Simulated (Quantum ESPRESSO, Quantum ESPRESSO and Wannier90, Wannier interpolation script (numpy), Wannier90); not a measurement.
**Turning the moments of CoO**

The moments of CoO are set along different axes. Does the Hall vector follow them, and does its size change?

Calculated with Quantum ESPRESSO and Wannier90; PBE, plane waves, spinors with spin–orbit coupling; Wannier interpolation.

This is a report of a sequence of runs, with most program output left out.

## 1. Set-up

Symmetry: I4/mmm, No. 139, tetragonal system. Conventional cell: a = 3.016 Å, b = 3.016 Å, c = 4.214 Å, α = 90.00°, β = 90.00°, γ = 90.00°. Nearest to Co lie 6 O at 2.11 to 2.13 Å. O has 6 Co at 2.11 to 2.13 Å nearest. Farther neighbours and most contacts between anions are not listed.

The cell is taken from the Crystallography Open Database. 

## 2. The state with spin–orbit coupling, Quantum ESPRESSO

Without spin–orbit coupling the anomalous Hall conductivity of a collinear magnet vanishes, so the run uses two-component states. It also sets the energy scale for the windows of the Wannier step. With the coupling on, the direction of the moments lowers the symmetry and decides which components may be finite.

Starting order: parallel moments, majority spin along (0.00, 0.00, 1.00).

scf.in reads:

```
&control
  calculation = 'scf', prefix = 'w', outdir = './tmp', pseudo_dir = './pseudo'
/
&system
  ibrav = 0, nat = 2, ntyp = 2
  ecutwfc = 82
  occupations = 'smearing', smearing = 'fd', degauss = 0.003675
  nbnd = 31
  noncolin = .true., lspinorb = .true.
  starting_magnetization(1) = 0.265, angle1(1) = 0.0000, angle2(1) = 0.0000
/
&electrons
  conv_thr = 1e-09, mixing_beta = 0.4, mixing_mode = 'plain', electron_maxstep = 100
/
CELL_PARAMETERS angstrom
 -1.50800000 1.50800000 2.10724754
 1.50800000 -1.50800000 2.10724754
 1.50800000 1.50800000 -2.10724754
ATOMIC_SPECIES
 Co 1.0 Co.upf
 O 1.0 O.upf
ATOMIC_POSITIONS crystal
 Co 0.00000000 0.00000000 0.00000000
 O 0.50000000 0.50000000 0.00000000
K_POINTS automatic
 10 10 10 0 0 0
```

On the command line:

```bash
> OMP_NUM_THREADS=1 mpirun -n 4 pw.x -nk 4 -in scf.in > scf.out
```

Elapsed: 70 s, on 4 MPI ranks of Arm Neoverse V1, shared host; 4.6 min of CPU time.

This step gave:

* Fermi energy: 14.35 eV
* magnetization: 0, 0, 2.97 μB
* absolute magnetization: 2.99 μB

The run ends ferromagnetic, in the typed pattern.

## 3. Non-self-consistent run

This interface needs every point of a uniform mesh, without symmetry, and many empty states for the outer window.

nscf.in reads:

```
&control
  calculation = 'nscf', prefix = 'w', outdir = './tmp', pseudo_dir = './pseudo', verbosity = 'low'
/
&system
  ibrav = 0, nat = 2, ntyp = 2
  ecutwfc = 82
  occupations = 'smearing', smearing = 'fd', degauss = 0.003675
  nbnd = 40
  noncolin = .true., lspinorb = .true.
  starting_magnetization(1) = 0.265, angle1(1) = 0.0000, angle2(1) = 0.0000
  nosym = .true., noinv = .true.
/
&electrons
  conv_thr = 1e-09, mixing_beta = 0.4, mixing_mode = 'plain', electron_maxstep = 100, diago_full_acc = .true.
/
CELL_PARAMETERS angstrom
 -1.50800000 1.50800000 2.10724754
 1.50800000 -1.50800000 2.10724754
 1.50800000 1.50800000 -2.10724754
ATOMIC_SPECIES
 Co 1.0 Co.upf
 O 1.0 O.upf
ATOMIC_POSITIONS crystal
 Co 0.00000000 0.00000000 0.00000000
 O 0.50000000 0.50000000 0.00000000
K_POINTS crystal
216
 0.0000000000 0.0000000000 0.0000000000 0.00462963
 0.0000000000 0.0000000000 0.1666666667 0.00462963
 0.0000000000 0.0000000000 0.3333333333 0.00462963
 ... (the rest of the uniform mesh)
```

On the command line:

```bash
> OMP_NUM_THREADS=1 mpirun -n 4 pw.x -nk 4 -in nscf.in > nscf.out
```

Elapsed: 90 s, on 4 MPI ranks.

## 4. Overlaps, projections and spin matrices

Overlaps between neighbouring points give spreads and the position operator; the spin matrices serve the spin current.

pw2wan.in reads:

```
&inputpp
  outdir = './tmp', prefix = 'w', seedname = 'w'
  write_mmn = .true., write_amn = .true., write_spn = .true., spn_formatted = .true.
/
```

On the command line:

```bash
> OMP_NUM_THREADS=1 mpirun -n 4 pw2wannier90.x -in pw2wan.in > pw2wannier90.out
```

The job ended after 36 s (4 MPI ranks).

## 5. Wannier90

The subspace is chosen for smoothness across the zone with the frozen states kept; with no localisation steps the functions are the projections of the trial orbitals on that subspace.

w.win reads:

```
num_wann = 20
num_bands = 32
exclude_bands = 1-8
dis_win_max = 35.76
dis_froz_max = 17.35
dis_num_iter = 100
dis_conv_tol = 1e-7
dis_mix_ratio = 0.8
num_iter = 0
conv_tol = 1e-6
conv_window = 4
num_print_cycles = 50
guiding_centres = true
spinors = true
spn_formatted = true
write_u_matrices = true
begin projections
f=0.000000,0.000000,0.000000:s;d
f=0.500000,0.500000,0.000000:s;p
end projections
begin unit_cell_cart
ang
 -1.50800000 1.50800000 2.10724754
 1.50800000 -1.50800000 2.10724754
 1.50800000 1.50800000 -2.10724754
end unit_cell_cart
begin atoms_frac
Co 0.00000000 0.00000000 0.00000000
O 0.50000000 0.50000000 0.00000000
end atoms_frac
mp_grid = 6 6 6
begin kpoints
 0.0000000000 0.0000000000 0.0000000000
 0.0000000000 0.0000000000 0.1666666667
 0.0000000000 0.0000000000 0.3333333333
 ... (the rest of the uniform mesh)
end kpoints
```

On the command line:

```bash
> OMP_NUM_THREADS=1 mpirun -n 4 wannier90.x w > wannier90.out
```

Numbers from this step:

* gauge-invariant spread: 11.79 Å²
* diagonal spread: 5.20e-6 Å²
* off-diagonal spread: 3.022 Å²
* total spread: 14.81 Å²

Interpolated by postw90 (geninterp) along a path through the zone, the model misses the run's bands near the Fermi energy by 7 meV r.m.s. (86 meV at most).

## 6. Interpolation on dense meshes

Now the model is summed over the zone. Several meshes show the convergence; the finer ones use the symmetry of the state to skip equivalent points.

A script takes Wannier90's subspace and gauge as they are, with no iterations of its own, and reads the exact spin matrices. Pairs of states closer than 0.02 eV are damped in the spin and orbital sums (the key broadening serves the optics alone). Meshes are rounded to multiples of the Wannier mesh, and the results are averaged over the point group, which imposes its zeros and equalities. Vectors are given as (σ_yz, σ_zx, σ_xy). The axis is that of the majority spin, which the programs print as a positive magnetization (up less down electrons); the magnetic moment of electrons points against their spin, so papers that count along it give the other sign.

berry.in reads:

```
seed = w
model = wannier90
reduce_mesh = true
fermi_energy = 14.34625
temperature = 200
threads = 4
electrons = 15
moments = -0.000 0.000 2.511  0.000 0.000 0.342
meshes = 42 42 42  90 90 90  132 132 132
outer_window = -6.16 35.76
frozen_window = -6.16 17.35
broadening = 0.2
plane = -0.5 -0.0 -0.5  1 0 0  0 0 1
plane_points = 61
node_window = 0.2
node_mesh = 14
```

On the command line:

```bash
> python berry.py berry.in
```

Elapsed: 86 s, on 4 threads; peak memory 0.31 GiB; 5.1 min of CPU time.

The model follows the run's bands within 1.5 eV of the Fermi energy to 7 meV r.m.s. and 86 meV at worst, inside the 50 and 400 meV that were set as limits.

On the meshes from coarse to fine the Hall conductivity along the spin axis at 200 K reads -816, -816 and -816 S/cm. The last step changes it by under 1 %, so at the Fermi energy the sum has settled for this model.

On the meshes from coarse to fine the spin Hall component z:xy at 200 K reads -412, -412 and -412 (hbar/e) S/cm. The last step changes it by under 1 %, so at the Fermi energy the sum has settled for this model.

T = 200 K, mesh [132, 132, 132]. Anomalous Hall conductivity, xy against shift of the Fermi energy, zero at the neutral filling:

```csv
shift of the Fermi energy (eV),"anomalous Hall conductivity, xy (S/cm)"
-1.50,2.1
-1.35,3.2
-1.20,-7.9
-1.05,75.5
-0.95,42
-0.80,-21
-0.65,-15.9
-0.50,13.4
-0.35,156
-0.20,86.9
-0.05,-500
0.00,-816
0.05,-916
0.20,-77.9
0.35,25.3
0.50,27.7
0.65,34.2
0.80,46.7
0.95,64
1.05,134
1.20,78.3
1.35,55.9
1.50,41.9
```

T = 200 K, mesh [132, 132, 132]. The spin Hall conductivity, z:xy by shift of the Fermi energy, zero at the neutral filling:

shift of the Fermi energy (eV), spin Hall conductivity, z:xy ((hbar/e) S/cm) and a bar from the least value:
```
    -1.50        -30 #########################
    -1.40        -30 #########################
    -1.30        -26 #########################
    -1.20        -20 #########################
    -1.10         14 ###########################
    -1.00         31 ############################
    -0.90         18 ############################
    -0.80          5 ###########################
    -0.65         -5 ##########################
    -0.55          4 ###########################
    -0.45         25 ############################
    -0.35         59 ##############################
    -0.25         -4 ##########################
    -0.15       -148 ##################
    -0.05       -256 ############
     0.00       -412 ###
     0.05       -461 
     0.15       -208 ###############
     0.25         -3 ##########################
     0.35          6 ###########################
     0.45          8 ###########################
     0.55          9 ###########################
     0.65         11 ###########################
     0.80         16 ############################
     0.90         20 ############################
     1.00         27 ############################
     1.10         39 #############################
     1.20         18 ############################
     1.30          8 ###########################
     1.40          2 ###########################
     1.50         -2 ##########################
```

## 7. SCF on spinors, Quantum ESPRESSO

The moments are set along another axis, and the chain is run anew.

Starting order: parallel moments, majority spin along (1.00, 0.00, 0.00).

Edit scf.in of step 2 so:

```diff
@@ -9,3 +9,3 @@
   noncolin = .true., lspinorb = .true.
-  starting_magnetization(1) = 0.265, angle1(1) = 0.0000, angle2(1) = 0.0000
+  starting_magnetization(1) = 0.265, angle1(1) = 90.0000, angle2(1) = 0.0000
 /
```

On the command line:

```bash
> OMP_NUM_THREADS=1 mpirun -n 4 pw.x -nk 4 -in scf.in > scf.out
```

Elapsed: 2.1 min, on 4 MPI ranks; 8.2 min of CPU time.

This step gave:

| Property | Result |
| --- | --- |
| Fermi energy | 14.35 eV |
| magnetization | 2.97, 0, 0 μB |
| absolute magnetization | 2.99 μB |

The run ends ferromagnetic, in the typed pattern.

## 8. Wannier90

Wannier90 is run for this member, with no localisation steps.

w.win is that of step 5.

On the command line:

```bash
> OMP_NUM_THREADS=1 mpirun -n 4 wannier90.x w > wannier90.out
```

This step gave:

```yaml
gauge_invariant_spread: 11.79 Å²
diagonal_spread: 5.23e-6 Å²
off_diagonal_spread: 3.023 Å²
total_spread: 14.81 Å²
```

Interpolated by postw90 (geninterp) along a path through the zone, the model misses the run's bands near the Fermi energy by 7 meV r.m.s. (86 meV at most).

## 9. Interpolation on dense meshes

The same sums are made on Wannier90's model.

Edit berry.in of step 6 so:

```diff
@@ -3,3 +3,3 @@
 reduce_mesh = true
-fermi_energy = 14.34625
+fermi_energy = 14.34611
 temperature = 200
@@ -7,3 +7,3 @@
 electrons = 15
-moments = -0.000 0.000 2.511  0.000 0.000 0.342
+moments = 2.511 -0.000 0.000  0.342 0.000 0.000
 meshes = 42 42 42  90 90 90  132 132 132
```

On the command line:

```bash
> python berry.py berry.in
```

The job ended after 2.2 min (4 threads; peak memory 0.31 GiB; 8.3 min of CPU time).

The model follows the run's bands within 1.5 eV of the Fermi energy to 7 meV r.m.s. and 86 meV at worst, inside the 50 and 400 meV that were set as limits.

On the meshes from coarse to fine the Hall conductivity along the spin axis at 200 K reads -907, -1072 and -904 S/cm. The last step changes it by about 19 %, so the sum is not converged.

On the meshes from coarse to fine the spin Hall component x:yz at 200 K reads -473, -472 and -473 (hbar/e) S/cm. The last step changes it by under 1 %, so at the Fermi energy the sum has settled for this model.

T = 200 K, mesh [132, 132, 132]. Anomalous Hall conductivity, yz against shift of the Fermi energy, zero at the neutral filling:

```csv
shift of the Fermi energy (eV),"anomalous Hall conductivity, yz (S/cm)"
-1.50,33.3
-1.40,22.8
-1.35,8.3
-1.25,4.4
-1.20,-4
-1.10,56.5
-1.00,101
-0.95,79.7
-0.85,20.8
-0.75,-1.4
-0.70,-1.9
-0.60,4.5
-0.55,14.3
-0.45,25.3
-0.35,70.7
-0.30,168
-0.20,-115
-0.10,-192
-0.05,-478
0.00,-904
0.05,-1013
0.10,-954
0.20,-57.3
0.30,22.4
0.35,27.5
0.45,38.3
0.55,48.5
0.60,52.8
0.70,56.5
0.75,57.1
0.85,56.7
0.95,66.4
1.00,69.6
1.10,107
1.20,48.6
1.25,31.1
1.35,13.2
1.40,7.4
1.50,1.8
```

T = 200 K, mesh [132, 132, 132]. Table of spin Hall conductivity, x:yz by shift of the Fermi energy, zero at the neutral filling:

```csv
shift of the Fermi energy (eV),"spin Hall conductivity, x:yz ((hbar/e) S/cm)"
-1.50,-43.6
-1.40,-40.5
-1.35,-37.7
-1.25,-32.6
-1.20,-29.7
-1.10,3
-1.00,33.3
-0.95,28.3
-0.85,15.4
-0.75,1.7
-0.70,-4.3
-0.60,-11.6
-0.55,-13.4
-0.45,-19.4
-0.35,-58.1
-0.30,-90.8
-0.20,-250
-0.10,-248
-0.05,-329
0.00,-473
0.05,-511
0.10,-476
0.20,-33.4
0.30,3.5
0.35,5.1
0.45,7.9
0.55,10.4
0.60,11.8
0.70,14.4
0.75,15.8
0.85,18.5
0.95,22.4
1.00,24.4
1.10,34.1
1.20,15.4
1.25,8.2
1.35,0.2
1.40,-2.3
1.50,-5
```

## 10. The runs together

```csv
run,Hall conductivity along the spin axis (S/cm),"miss along the path near the Fermi energy, r.m.s. (eV)",Hall vector (S/cm)
"spin along (0.00, 0.00, 1.00)",-816,0.007,"(0, 0, -816)"
"spin along (1.00, 0.00, 0.00)",-904,0.007,"(-904, 0, 0)"
```

## 11. Results

```yaml
hall_conductivity_along_the_spin_axis_spin_along_0p00_0p00_1p00: -816 S/cm
hall_conductivity_along_the_spin_axis_spin_along_1p00_0p00_0p00: -904 S/cm, in doubt
```

The part along the spin axis is -816 and -904 S/cm for the axes in turn; the spread, 88, is no larger than the last mesh step of the sums (167), so no anisotropy is resolved. In doubt for spin along (1.00, 0.00, 0.00): the Hall value (not converged in the mesh). The free energy is lowest for spin along (0.00, 0.00, 1.00), by 0.50 meV a cell; on these meshes that difference is a rough guide at best. Only the intrinsic part is computed; wherever there are carriers, scattering adds side-jump and skew parts of either sign. The typed magnetic state was kept; it was not shown to be the lowest, and a real sample may order otherwise. Without a Hubbard U, semilocal functionals describe the d shells of such compounds poorly.

[Logs and program files are shortened in this print: banners, set-up blocks, solver, clock and traceback lines can be left out without a mark of their own.]

[Logs are printed without paths, hosts, clocks, repeated set-up lines and the standing remarks that a program may print on its own settings, such as how far it seeks lower states.]

[Hosts, paths, dates, database ids (printed as entryN), source tags and the programs' standing remarks are cut or masked in the printed files.]

[Where a cell is said to come from a database of computed structures, the database is the Materials Project.]

[Lattice constants of own cells that a recipe calls measured were typed without a cited source.]

[This study's Quantum ESPRESSO runs used version 7.5.]
